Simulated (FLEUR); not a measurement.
**Collinear magnetic orders of FeCo (Wairauite) with FLEUR**

Symmetry: Pm-3m, No. 221, cubic system. Conventional cell: a = 2.857 Å, b = 2.857 Å, c = 2.857 Å, α = 90.00°, β = 90.00°, γ = 90.00°. Fe has 8 Co at 2.47 Å nearest. Co has 8 Fe at 2.47 Å nearest. Farther neighbours are not listed.

```
Fe Co
1.0
     2.85700    0.00000    0.00000
     0.00000    2.85700    0.00000
     0.00000    0.00000    2.85700
Fe Co
1 1
Direct
  0.50000 0.50000 0.50000
  0.00000 0.00000 0.00000
```

* method: PBE; all-electron FLAPW, Dirac cores, scalar-relativistic bands (and 1 further level or step)
* program: FLEUR MaX-R8.1
* settings of one run: kmax 3.6 1/bohr, gmax 10.8 1/bohr, muffin tin radii Fe: 2.28, Co: 2.28 bohr, lmax Fe: [8, 6], Co: [8, 6], hist occupations, smearing width 0.03 eV, mixer Anderson, mixing 0.05, max iterations 90, stop 2.00e-5 me/bohr³, collinear spin, 10×10×10 k-mesh, mesh matched on, starting moments 2.8 2 μB
* cost: 6 runs, 3.7 min in all on 4 MPI ranks of AMD EPYC 9R45, shared host (the runs of this entry)
* notes: The run is spin-polarised, with a total moment of 4.56 μB a cell. This is the lowest of 5 finished starts, no proof of the ground state.
* lowest state found: ferromagnetic (initial ferro ++)
* largest site spin moment: 2.85 μB
* next finished state: antiferromagnetic, 240 meV a seeded atom higher
* energy gained by spin polarisation: 622 meV a seeded atom
* orbital moment on the atom of largest spin, along its spin (spin–orbit run): 0.0548 μB

The lowest state found is ferromagnetic, reached from the start ferro ++, with moments up to 2.85 μB. The next finished state costs 240 meV a seeded atom.

[Logs and program files are shortened in this print: banners, set-up blocks, solver, clock and traceback lines can be left out without a mark of their own.]

[Logs are printed without paths, hosts, clocks, repeated set-up lines and the standing remarks that a program may print on its own settings, such as how far it seeks lower states.]

[Hosts, paths, dates, database ids (printed as entryN), source tags and the programs' standing remarks are cut or masked in the printed files.]

[Where a cell is said to come from a database of computed structures, the database is the Materials Project.]
